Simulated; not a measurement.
**Ga_N (0) in a 72-atom cell of GaN (P6_3mc)**

How does the lattice of GaN (P6_3mc) respond to Ga_N at charge 0, and which states lie at the filling edge? The model is a cell of 72 host atoms with 1 N taken out and 1 Ga put in.

Method: plane-wave PAW DFT, r2SCAN and HSE06; relaxation and single points of a defect supercell.

Most raw output is cut from this account.

## (1) Starting point

The cell holds 72 atoms: 37 Ga and 35 N. Its edges and angles: a = 9.549 Å, b = 9.549 Å, c = 10.367 Å, α = 90.0°, β = 90.0°, γ = 120.0°. It derives from GaN (space group P6_3mc). Nearest the centre at fractional (0.556, 0.444, 0.438): Ga35 at 0.00 Å, Ga58 at 1.95 Å, Ga26 at 1.95 Å, Ga34 at 1.95 Å, Ga33 at 1.95 Å, N60 at 3.18 Å, N28 at 3.18 Å, N64 at 3.18 Å.

Coordinates:

Known beforehand: the electronic dielectric constant, (5.84, 5.84, 6.02), and the static one, (10.10, 10.10, 11.18), computed on the host (DFPT, PBEsol).

The cell's shortest repeat is 9.5 Å.

## (2) Relaxing the atoms, r2SCAN

Random displacements of about 0.05 Å break the site symmetry at the start, so that the relaxation can reach a distorted minimum if there is one. Forces are taken at one point at (¼, ¼, ¼).

File q0.relax/input.yaml:

```yaml
crystal:
  lattice:
    - [3.18308641, 0.0, 0.0]
    - [-1.5915432, 2.75663369, 0.0]
    - [0.0, 0.0, 5.18358056]
  atoms:
    - { symbol: Ga, position: [0.666667, 0.333333, 0.499108] }
    - { symbol: Ga, position: [0.333333, 0.666667, 0.999108] }
    - { symbol: "N", position: [0.666667, 0.333333, 0.875892] }
    - { symbol: "N", position: [0.333333, 0.666667, 0.375892] }
  supercell: [3, 3, 2]
  defects: [{ substitution: { at: 34, symbol: Ga } }]
basis:
  ecutwfc: 500
  xc_grid: 2
hamiltonian:
  xc: r2scan
kpoints:
  mp_grid: { grid: [1, 1, 1], shift: [0.25, 0.25, 0.25] }
scf:
  occupations: { method: fixed }
  max_iter: 100
output:
  forces: true
  charged_corrections:
    epsilon: [5.84, 5.84, 6.02]
    static_epsilon: [10.1, 10.1, 11.18]
    defect_position: [0.555556, 0.444444, 0.437946]
relax:
  f_tol: 0.02
  max_steps: 60
  random_displacement: { amplitude: 0.05, seed: 7076 }
checkpoint:
  write: "../q0.relax.run"
  compress: false
  write_wavefunctions: true
  write_every: 100000
```

Command:

```sh
$ dft run input.yaml --threads 32 --pin off --max-ram 84787MiB --backend cuda --events-out ev --progress --plain --runs-dir out --max-vram 78GiB
```

It took 8.1 s on 1 × NVIDIA GB200 with 32 threads of Arm Neoverse V2, shared host; peak memory 1.8 GiB.

Relaxation path:

| step | energy less that of the first step (eV) | largest force component (eV/Å) |
| --- | --- | --- |
| 1 | 0.0000 | 8.5462 |
| 2 | -5.0976 | 2.1684 |
| 3 | -6.5479 | 0.5698 |
| 4 | -6.2723 | 1.2722 |
| 5 | -6.6603 | 0.1420 |
| 6 | -6.6642 | 0.0677 |
| 7 | -6.6621 | 0.0808 |
| 8 | -6.6652 | 0.0086 |

Relaxation steps 4, 7 were tried and not accepted.

The atoms that moved most (Å, from the sites as typed, ahead of the random displacement):

| atom | dx | dy | dz | length |
| --- | --- | --- | --- | --- |
| Ga33 | 0.133 | -0.077 | -0.364 | 0.395 |
| Ga34 | -0.197 | 0.108 | 0.250 | 0.336 |
| Ga58 | 0.125 | 0.227 | 0.075 | 0.270 |
| Ga26 | -0.138 | -0.219 | 0.074 | 0.269 |
| N60 | 0.112 | 0.047 | -0.160 | 0.201 |
| N28 | 0.014 | -0.122 | -0.159 | 0.201 |
| N40 | -0.065 | 0.036 | 0.181 | 0.195 |
| N67 | 0.028 | 0.130 | -0.025 | 0.135 |

The largest force component ends at 0.0086 eV/Å, within the tolerance of 0.02 eV/Å. The energy fell by 6.67 eV, counted from the randomly displaced start.

Neighbours of Ga35 at the end:

| atom | distance (Å) |
| --- | --- |
| Ga33 | 2.210 |
| Ga58 | 2.235 |
| Ga26 | 2.238 |
| Ga34 | 2.265 |
| N36 | 3.088 |
| N43 | 3.173 |
| N11 | 3.183 |
| N27 | 3.205 |
| N59 | 3.205 |

## (3) Levels and charges at this geometry

Defect states can disperse in a cell of this size, so the energy is taken again at a 2×2×2 shifted mesh, on the relaxed structure. This run also reports how far each state near the gap is spread.

The sampling is now a 2×2×2 shifted mesh.

File q0.semi/input.yaml:

```yaml
crystal:
  checkpoint: "../q0.relax.run"
  host: checkpoint
basis:
  ecutwfc: 500
  xc_grid: 2
hamiltonian:
  xc: r2scan
kpoints:
  mp_grid: { grid: [2, 2, 2], shift: [0.5, 0.5, 0.5] }
scf:
  occupations: { method: fixed }
  max_iter: 100
output:
  forces: true
  charged_corrections:
    epsilon: [5.84, 5.84, 6.02]
    static_epsilon: [10.1, 10.1, 11.18]
    defect_position: [0.555556, 0.444444, 0.437946]
  eigenvalues: true
  eigenstates: { localisation: true }
checkpoint:
  read: "../q0.relax.run"
  write: "../q0.semi.run"
  compress: false
  write_wavefunctions: false
  write_every: 100000
```

Run time: 3.4 s. Hardware: 1 × NVIDIA GB200 with 32 threads; peak memory 1.8 GiB.

Under r2SCAN at a 2×2×2 shifted mesh the largest force component on this structure is 0.06 eV/Å.

States next to the filling edge at the first k-point, on the run's own zero (eigenstates.tsv). The participation number counts the atoms that a state is spread over, of 72; bands count from 0.

| spin | band | energy (eV) | occupation | participation | largest share on | share |
| --- | --- | --- | --- | --- | --- | --- |
| both | 322 | 8.981 | 2.00 | 41.5 | N44 | 0.04 |
| both | 323 | 9.031 | 2.00 | 40.0 | N63 | 0.05 |
| both | 324 | 9.214 | 2.00 | 43.3 | N20 | 0.04 |
| both | 325 | 9.273 | 2.00 | 41.7 | N52 | 0.04 |
| both | 326 | 10.872 | 2.00 | 9.0 | Ga35 | 0.28 |
| both | 327 | 11.022 | 2.00 | 9.6 | Ga35 | 0.27 |
| both | 328 | 11.642 | 0.00 | 8.2 | Ga35 | 0.30 |
| both | 329 | 13.584 | 0.00 | 68.5 | N19 | 0.02 |
| both | 330 | 14.296 | 0.00 | 54.7 | Ga26 | 0.04 |
| both | 331 | 14.318 | 0.00 | 56.9 | Ga34 | 0.04 |
| both | 332 | 14.551 | 0.00 | 67.3 | Ga58 | 0.03 |

Under r2SCAN at the first k-point of a 2×2×2 shifted mesh, the highest filled state is spread over 10 of 72 atoms, and the lowest empty one, 0.62 eV above it, is spread over 8 of 72 atoms.

## (4) Geometry, HSE06

A change of functional changes the forces, most of all where a carrier localises, so the structure is relaxed again under HSE06.

The sampling is now one point at (¼, ¼, ¼).

File q0.hrelax/input.yaml:

```yaml
crystal:
  checkpoint: "../q0.relax.run"
  host: checkpoint
basis:
  ecutwfc: 420
  xc_grid: 2
hamiltonian:
  xc: hse06
kpoints:
  mp_grid: { grid: [1, 1, 1], shift: [0.25, 0.25, 0.25] }
scf:
  occupations: { method: fixed }
  max_iter: 100
output:
  forces: true
  charged_corrections:
    epsilon: [5.84, 5.84, 6.02]
    static_epsilon: [10.1, 10.1, 11.18]
    defect_position: [0.555556, 0.444444, 0.437946]
relax:
  f_tol: 0.03
  max_steps: 40
  escape_saddle: false
checkpoint:
  write: "../q0.hrelax.run"
  compress: false
  write_wavefunctions: true
  write_every: 100000
```

The job ended after 30 s (1 × NVIDIA GB200 with 32 threads; peak memory 2.6 GiB; 2 min of CPU time).

The steps of the relaxation:

| step | energy less that of the first step (eV) | largest force component (eV/Å) |
| --- | --- | --- |
| 1 | 0.0000 | 0.2339 |
| 2 | -0.0069 | 0.0700 |
| 3 | -0.0085 | 0.0342 |
| 4 | -0.0036 | 0.1021 |
| 5 | -0.0102 | 0.0236 |

Relaxation step 4 was tried and not accepted.

The atoms that moved most (Å):

| atom | dx | dy | dz | length |
| --- | --- | --- | --- | --- |
| Ga33 | -0.016 | 0.010 | -0.031 | 0.036 |
| Ga35 | 0.018 | -0.012 | -0.025 | 0.033 |
| N36 | -0.012 | 0.007 | -0.017 | 0.022 |
| Ga26 | -0.005 | -0.002 | 0.021 | 0.021 |
| Ga58 | -0.002 | 0.006 | 0.020 | 0.021 |
| N32 | 0.001 | -0.006 | 0.015 | 0.017 |
| N64 | 0.005 | 0.002 | 0.014 | 0.015 |
| N11 | 0.013 | 0.001 | 0.000 | 0.013 |

The largest force component ends at 0.0236 eV/Å, within the tolerance of 0.03 eV/Å. The energy fell by 0.01 eV.

Neighbours of Ga35 at the end:

| atom | distance (Å) |
| --- | --- |
| Ga33 | 2.212 |
| Ga58 | 2.246 |
| Ga26 | 2.248 |
| Ga34 | 2.300 |
| N36 | 3.102 |
| N27 | 3.180 |
| N59 | 3.181 |
| N43 | 3.184 |
| N11 | 3.189 |

## (5) Levels and charges at this geometry

This run also reports how far each state near the gap is spread.

File q0.hyb/input.yaml:

```yaml
crystal:
  checkpoint: "../q0.hrelax.run"
  host: checkpoint
basis:
  ecutwfc: 420
  xc_grid: 2
hamiltonian:
  xc: hse06
kpoints:
  mp_grid: { grid: [1, 1, 1], shift: [0.25, 0.25, 0.25] }
scf:
  occupations: { method: fixed }
  max_iter: 100
output:
  forces: true
  charged_corrections:
    epsilon: [5.84, 5.84, 6.02]
    static_epsilon: [10.1, 10.1, 11.18]
    defect_position: [0.555556, 0.444444, 0.437946]
  eigenvalues: true
  eigenstates: { localisation: true }
checkpoint:
  read: "../q0.hrelax.run"
  write: "../q0.hyb.run"
  compress: false
  write_wavefunctions: false
  write_every: 100000
```

The job ended after 6.8 s (1 × NVIDIA GB200 with 32 threads; peak memory 2.3 GiB).

Under HSE06 at one point at (¼, ¼, ¼), the highest filled state is spread over 9 of 72 atoms, and the lowest empty one, 1.16 eV above it, is spread over 8 of 72 atoms.

## (6) Summary of results

| Quantity | Value |
| --- | --- |
| charge | 0 |
| total moment | none, the run has no spin polarisation |
| energy gained in the first finished relaxation of this state as set up | 6.67 eV, from the randomly displaced start |
| largest displacement from the ideal sites (HSE06) | 0.42 Å, counted against the far atoms |
| neighbours of Ga35 (HSE06) | Ga 2.21, Ga 2.25, Ga 2.25, Ga 2.30, N 3.10, N 3.18, N 3.18, N 3.18, N 3.19 Å |
| move of Ga35 off its site | 0.15 Å |
| highest filled state at the first k-point (r2SCAN, 2×2×2 shifted mesh) | spread over 10 of 72 atoms |
| lowest empty state at the first k-point (r2SCAN, 2×2×2 shifted mesh) | 0.62 eV above it, spread over 8 of 72 atoms |
| highest filled state at the first k-point (HSE06, one point at (¼, ¼, ¼)) | spread over 9 of 72 atoms |
| lowest empty state at the first k-point (HSE06, one point at (¼, ¼, ¼)) | 1.16 eV above it, spread over 8 of 72 atoms |

At charge 0 the cell relaxes by 6.67 eV from its start (a figure that depends in part on that start) in its first finished relaxation; after the last one (HSE06) atoms stand up to 0.42 Å from the ideal sites; at the first k-point (r2SCAN, 2×2×2 shifted mesh) the highest filled state is spread over 10 of 72 atoms and the lowest empty one lies 0.62 eV above it. The energy fell by 6.665 eV from the randomly displaced start; against the sites as typed, Ga33 ends farthest off, by 0.40 Å. Under HSE06, first to last step the energy falls by 0.010 eV; the largest move, 0.036 Å, is that of Ga33. Keep in mind (HSE06 results): one k-point off the zone centre stands for the whole zone.

[Logs are printed without paths, hosts, clocks, repeated set-up lines and the standing remarks that a program may print on its own settings, such as how far it seeks lower states.]

[Hosts, paths, dates, database ids (printed as entryN), source tags and the programs' standing remarks are cut or masked in the printed files.]

[A defect's name tells the site on which it was built; relaxed atoms can leave that site.]

[For some hosts the program warned that the k-mesh of the response run may be too coarse for force constants and the static dielectric constant; such warnings are not shown here.]
